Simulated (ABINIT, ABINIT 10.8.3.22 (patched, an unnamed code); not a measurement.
**How the form of the self-energy moves the gap of AlAs (F-43m)**

How much does the gap of AlAs (F-43m) depend on the approximation to the self-energy?

Main program and level: ABINIT 10.8.3.22 (patched build); LDA and many-body steps on it, plane waves.

**The experiments to reproduce.**

- Gap 3.018 eV: lowest direct gap at Gamma; earlier measurement quoted from literature, technique not stated; 300 K; bulk crystal (pure AlAs, literature value used as model input) (quoted in “Simultaneous Measurement of Mid-Infrared Refractive Indices in Thin-Film Heterostructures: Methodology and Results for GaAs/AlGaAs”, 2023, arxiv:2301.08293).

Most raw output is cut from this account.

## Step 1: Starting point

Symmetry: F-43m, No. 216, cubic system. The conventional cell has a = 5.661 Å, b = 5.661 Å, c = 5.661 Å, α = 90.00°, β = 90.00°, γ = 90.00°. Al has 4 As at 2.45 Å nearest. As has 4 Al at 2.45 Å nearest. Farther neighbours are not listed.

The cell and positions come from the Crystallography Open Database and are kept as given unless a step says otherwise.

## Step 2: Empty states on the mesh, 4×4×4 mesh, 90 bands

This step: ABINIT 10.8.3.22 (patched build); DFT, LDA, plane waves, norm-conserving pseudopotentials.

The sums over transitions need many empty states on a uniform mesh; this step solves for them.

run.abi reads:

```
acell 3*1.0 Angstrom
rprim 
  0.000000000000 2.830400000000 2.830400000000
  2.830400000000 0.000000000000 2.830400000000
  2.830400000000 2.830400000000 -0.000000000000
ntypat 2
znucl 13 33
natom 2
typat 1 2
xred 
  0.000000000000 0.000000000000 0.000000000000
  0.250000000000 0.250000000000 0.250000000000
pp_dirpath "pseudos"
pseudos "Al.upf, As.upf"
ecut 34
ngkpt 4 4 4
nshiftk 1
shiftk 0 0 0
kptopt 1
chksymbreak 0
iscf -2
irdden 1
istwfk *1
nband 90
nbdbuf 8
tolwfr 1e-09
nstep 60
prtvol 0
indata_prefix "in"
outdata_prefix "out"
tmpdata_prefix "tmp"
```

On the command line:

```bash
$ abinit run.abi > log
```

Run time: 38 s. Hardware: 1 MPI rank of Arm Neoverse V2, shared host; peak memory 0.09 GiB.

This step gave:

* gap: 1.351 eV
* k of the valence top: 0, 0, 0
* k of the conduction bottom: 0.5, 0.5, 0
* least direct gap: 1.835 eV
* k points computed: 8
* lowest point of the top converged band, above the valence top: 70.1548 eV

On this mesh the gap is 1.351 eV.

The density comes from a self-consistent run that is not shown.

## Step 3: Screening, 4×4×4 mesh, 39 bands, screening to 114.3 eV

The RPA dielectric matrix is built and inverted for each q.

This step: RPA screening on LDA, plane waves, norm-conserving pseudopotentials.

Changes to run.abi since step 2:

```diff
@@ -20,10 +20,11 @@
 chksymbreak 0
-iscf -2
-irdden 1
 istwfk *1
-nband 90
-nbdbuf 8
-tolwfr 1e-09
-nstep 60
-prtvol 0
+occopt 1
+irdwfk 1
+optdriver 3
+nband 39
+ecuteps 4.2
+inclvkb 2
+awtr 1
+symchi 1
 indata_prefix "in"
```

On the command line:

```bash
$ abinit run.abi > log
```

It took 13 s on 1 MPI rank; peak memory 0.17 GiB.

Numbers from this step:

```yaml
eps_infinity_with_local_fields_on_this_mesh_along_the_program_s_q_direction: 15.63
the_same_without_local_fields: 17.54
plasma_frequency: 23.39 eV
plane_waves_in_the_screening_matrix: 137
```

Local fields lower ε∞ by 11 %. On a Γ-centred mesh this coarse the value itself is usually too large, while a short band sum pulls it down.

## Step 4: G0W0, Godby-Needs plasmon pole

The self-energy is evaluated for the states that the input lists, and the levels follow from it, in one-shot runs by the linearised quasiparticle equation.

This step: G0W0 on LDA, plane waves, norm-conserving pseudopotentials.

Changes to run.abi since step 3:

```diff
@@ -23,8 +23,17 @@
 irdwfk 1
-optdriver 3
+optdriver 4
 nband 39
+gwcalctyp 0
+ecutsigx 34
+symsigma 1
+nkptgw 2
+kptgw 
+  0.0000000000 0.0000000000 0.0000000000
+  0.5000000000 0.5000000000 0.0000000000
+bdgw 
+  7 13
+  8 11
 ecuteps 4.2
-inclvkb 2
-awtr 1
-symchi 1
+irdscr 1
+ppmodel 1
 indata_prefix "in"
```

On the command line:

```bash
$ abinit run.abi > log
```

Elapsed: 5.7 s, on 1 MPI rank; peak memory 0.18 GiB.

This step gave:

| Quantity | Value |
| --- | --- |
| G0W0 gap on the points computed | 2.205 eV |
| starting gap on the mesh | 1.351 eV |
| k of the valence top | 0, 0, 0 |
| k of the conduction bottom | 0.5, 0.5, 0 |
| Z at the valence top | 0.785 |
| Z at the conduction bottom | 0.801 |
| least direct G0W0 gap on the computed points | 2.883 eV |

The gap on the mesh goes from 1.35 eV to 2.20 eV, a correction of +0.85 eV.

## Step 5: G0W0, Hybertsen-Louie plasmon pole

Changes to run.abi since step 4:

```diff
@@ -37,3 +37,3 @@
 irdscr 1
-ppmodel 1
+ppmodel 2
 indata_prefix "in"
```

On the command line:

```bash
$ abinit run.abi > log
```

Wall time 6.2 s (1 MPI rank); peak memory 0.18 GiB.

This step gave:

- G0W0 gap on the points computed: 2.139 eV
- starting gap on the mesh: 1.351 eV
- k of the valence top: 0, 0, 0
- k of the conduction bottom: 0.5, 0.5, 0
- Z at the valence top: 0.842
- Z at the conduction bottom: 0.85
- least direct G0W0 gap on the computed points: 2.781 eV

Against G0W0 in ABINIT (4×4×4 mesh, 39 bands, screening to 114.3 eV, Godby-Needs plasmon pole), the gap moves by −0.066 eV.

## Step 6: G0W0, von der Linden-Horsch plasmon pole

Changes to run.abi since step 5:

```diff
@@ -37,3 +37,3 @@
 irdscr 1
-ppmodel 2
+ppmodel 3
 indata_prefix "in"
```

On the command line:

```bash
$ abinit run.abi > log
```

Run time: 3.6 s. Hardware: 1 MPI rank; peak memory 0.18 GiB.

This step gave:

```
G0W0 gap on the points computed              : 2.152 eV
starting gap on the mesh                     : 1.351 eV
k of the valence top                         : 0, 0, 0
k of the conduction bottom                   : 0.5, 0.5, 0
least direct G0W0 gap on the computed points : 2.923 eV
```

Against G0W0 in ABINIT (4×4×4 mesh, 39 bands, screening to 114.3 eV, Godby-Needs plasmon pole), the gap moves by −0.053 eV.

## Step 7: One-shot COHSEX

This step: one-shot COHSEX on LDA, plane waves, norm-conserving pseudopotentials.

Changes to run.abi since step 6:

```diff
@@ -25,3 +25,3 @@
 nband 39
-gwcalctyp 0
+gwcalctyp 7
 ecutsigx 34
@@ -37,3 +37,2 @@
 irdscr 1
-ppmodel 3
 indata_prefix "in"
```

On the command line:

```bash
$ abinit run.abi > log
```

The job ended after 2.5 s (1 MPI rank; peak memory 0.18 GiB).

This step gave:

```yaml
quasiparticle_gap_on_the_points_computed: 2.785 eV
starting_gap_on_the_mesh: 1.351 eV
k_of_the_valence_top: 0, 0, 0
k_of_the_conduction_bottom: 0.5, 0.5, 0
least_direct_quasiparticle_gap_on_the_computed_points: 3.262 eV
```

Against G0W0 in ABINIT (4×4×4 mesh, 39 bands, screening to 114.3 eV, Godby-Needs plasmon pole), the gap moves by +0.580 eV.

## Step 8: One-shot Hartree-Fock

This step: one-shot Hartree-Fock on LDA, plane waves, norm-conserving pseudopotentials.

Changes to run.abi since step 7:

```diff
@@ -24,4 +24,4 @@
 optdriver 4
-nband 39
-gwcalctyp 7
+nband 13
+gwcalctyp 5
 ecutsigx 34
@@ -35,4 +35,4 @@
   8 11
-ecuteps 4.2
-irdscr 1
+ixc_sigma 40
+fftgw 31
 indata_prefix "in"
```

On the command line:

```bash
$ abinit run.abi > log
```

Run time: 2.2 s. Hardware: 1 MPI rank; peak memory 0.17 GiB.

This step gave:

| Quantity | Value |
| --- | --- |
| quasiparticle gap on the points computed | 7.855 eV |
| starting gap on the mesh | 1.351 eV |
| k of the valence top | 0, 0, 0 |
| k of the conduction bottom | 0.5, 0.5, 0 |
| least direct quasiparticle gap on the computed points | 8.568 eV |

Against G0W0 in ABINIT (4×4×4 mesh, 39 bands, screening to 114.3 eV, Godby-Needs plasmon pole), the gap moves by +5.650 eV.

## Step 9: Screening, 4×4×4 mesh, 39 bands, screening to 114.3 eV

This step: RPA screening on LDA, plane waves, norm-conserving pseudopotentials.

Changes to run.abi since step 8:

```diff
@@ -23,16 +23,14 @@
 irdwfk 1
-optdriver 4
-nband 13
-gwcalctyp 5
-ecutsigx 34
-symsigma 1
-nkptgw 2
-kptgw 
-  0.0000000000 0.0000000000 0.0000000000
-  0.5000000000 0.5000000000 0.0000000000
-bdgw 
-  7 13
-  8 11
-ixc_sigma 40
-fftgw 31
+optdriver 3
+nband 39
+ecuteps 4.2
+inclvkb 2
+awtr 1
+symchi 1
+gwcalctyp 2
+nfreqre 16
+freqremax 40 eV
+nfreqim 8
+spmeth 1
+nomegasf 120
 indata_prefix "in"
```

On the command line:

```bash
$ abinit run.abi > log
```

Elapsed: 19 s, on 1 MPI rank; peak memory 0.22 GiB.

Numbers from this step:

```
ε∞ with local fields, on this mesh, along the program's q direction : 15.81
the same without local fields                                       : 17.75
plasma frequency                                                    : 23.39 eV
plane waves in the screening matrix                                 : 137
```

## Step 10: G0W0, contour deformation

This step: G0W0 on LDA, plane waves, norm-conserving pseudopotentials.

Changes to run.abi since step 9:

```diff
@@ -23,14 +23,16 @@
 irdwfk 1
-optdriver 3
+optdriver 4
 nband 39
+gwcalctyp 2
+ecutsigx 34
+symsigma 1
+nkptgw 2
+kptgw 
+  0.0000000000 0.0000000000 0.0000000000
+  0.5000000000 0.5000000000 0.0000000000
+bdgw 
+  7 13
+  8 11
 ecuteps 4.2
-inclvkb 2
-awtr 1
-symchi 1
-gwcalctyp 2
-nfreqre 16
-freqremax 40 eV
-nfreqim 8
-spmeth 1
-nomegasf 120
+irdscr 1
 indata_prefix "in"
```

On the command line:

```bash
$ abinit run.abi > log
```

Wall time 4.3 s (1 MPI rank); peak memory 0.23 GiB.

This step gave:

```
G0W0 gap on the points computed              : 2.225 eV
starting gap on the mesh                     : 1.351 eV
k of the valence top                         : 0, 0, 0
k of the conduction bottom                   : 0.5, 0.5, 0
least direct G0W0 gap on the computed points : 2.872 eV
```

Against G0W0 in ABINIT (4×4×4 mesh, 39 bands, screening to 114.3 eV, Godby-Needs plasmon pole), the gap moves by +0.020 eV.

## Step 11: The runs together

Times are wall times on 1 MPI rank of Arm Neoverse V2, shared host, good to a factor of about two. A run's time includes the screening step that it read.

```csv
run,mesh,bands,screening cutoff (eV),DFT gap (eV),gap on the mesh (eV),direct (eV),ε∞ used,time
"G0W0, Godby-Needs plasmon pole",4×4×4,39,114.3,1.351,2.205,2.883,15.63,18 s
"G0W0, Hybertsen-Louie plasmon pole",4×4×4,39,114.3,1.351,2.139,2.781,15.63,19 s
"G0W0, von der Linden-Horsch plasmon pole",4×4×4,39,114.3,1.351,2.152,2.923,15.63,16 s
one-shot COHSEX,4×4×4,39,114.3,1.351,2.785,3.262,15.63,15 s
one-shot Hartree-Fock,4×4×4,-,-,1.351,7.855,8.568,-,2.2 s
"G0W0, contour deformation",4×4×4,39,114.3,1.351,2.225,2.872,15.81,23 s
```

## Step 12: Results

| Item | Value |
| --- | --- |
| G0W0, Godby-Needs plasmon pole | 2.205 eV |
| G0W0, Hybertsen-Louie plasmon pole | 2.139 eV |
| G0W0, von der Linden-Horsch plasmon pole | 2.152 eV |
| one-shot COHSEX | 2.785 eV |
| one-shot Hartree-Fock | 7.855 eV |
| G0W0, contour deformation | 2.225 eV |
| known limits | not at the basis limit; exchange with frozen shells missing; no spin-orbit coupling; coarse k mesh |

In words: G0W0, Hybertsen-Louie plasmon pole: −0.066 eV against G0W0, Godby-Needs plasmon pole. G0W0, von der Linden-Horsch plasmon pole: −0.053 eV against G0W0, Godby-Needs plasmon pole. One-shot COHSEX: +0.580 eV against G0W0, Godby-Needs plasmon pole. One-shot Hartree-Fock: +5.650 eV against G0W0, Godby-Needs plasmon pole. G0W0, contour deformation: +0.020 eV against G0W0, Godby-Needs plasmon pole. Bare exchange alone opens the gap to 7.85 eV; against G0W0, correlation takes back 5.65 eV. Static COHSEX lies above G0W0: it lacks the factor Z and overstates the Coulomb hole of the filled states. Against experiment, by G0W0, Godby-Needs plasmon pole: the direct gap of 2.88 eV lies −0.14 eV from the measured 3.018 eV (direct, 300 K, quoted 2023). An exciton line or allowed optical edge lies below the quasiparticle gap by the binding energy; a forbidden edge can push the onset above it. These are gaps on the mesh, at modest bands and cutoff. The calculation has static nuclei and no excitons; a measured gap holds zero-point and thermal motion, which mostly lowers it. Bands and cutoff are finite, so the gap is not at the basis limit. The miss can reach some tenths of an eV and take either sign; the mesh is an error of its own. In the G0W0 runs levels were corrected at 2 k points alone, so a gap called «on the mesh» is the least over those, and an edge elsewhere would be missed. The 4×4×4 mesh is coarse for this cell, which bears on the long-range parts of exchange and screening. The norm-conserving file of at least one element keeps a d shell over frozen s and p shells of the same row. Exchange with those shells is missing from the self-energy, an error of 0.3 to 0.9 eV in cases checked, whose sign depends on which edge lies on those atoms. The many-body steps are scalar-relativistic: spin-orbit coupling is not in them.

[Paths, hosts, dates, memory and timing lines, banners, echoed tables and standing remarks are left out of the program output.]

[Logs are printed without paths, hosts, clocks, repeated set-up lines and the standing remarks that a program may print on its own settings, such as how far it seeks lower states.]

[Runs of the session that timed out or met a known fault of the program may be left out.]

[Hosts, paths, dates, database ids (printed as entryN), source tags and the programs' standing remarks are cut or masked in the printed files.]

[G0W0 gaps are taken among the corrected bands and points alone; a level outside them can change the order at an edge.]

[Where the unnamed code stands beside ABINIT at settings called matched, ABINIT's density can come from a denser mesh and the files from another edition; pairs whose starting gaps differed by over 0.03 eV were left out, so agreement reads better than it is.]
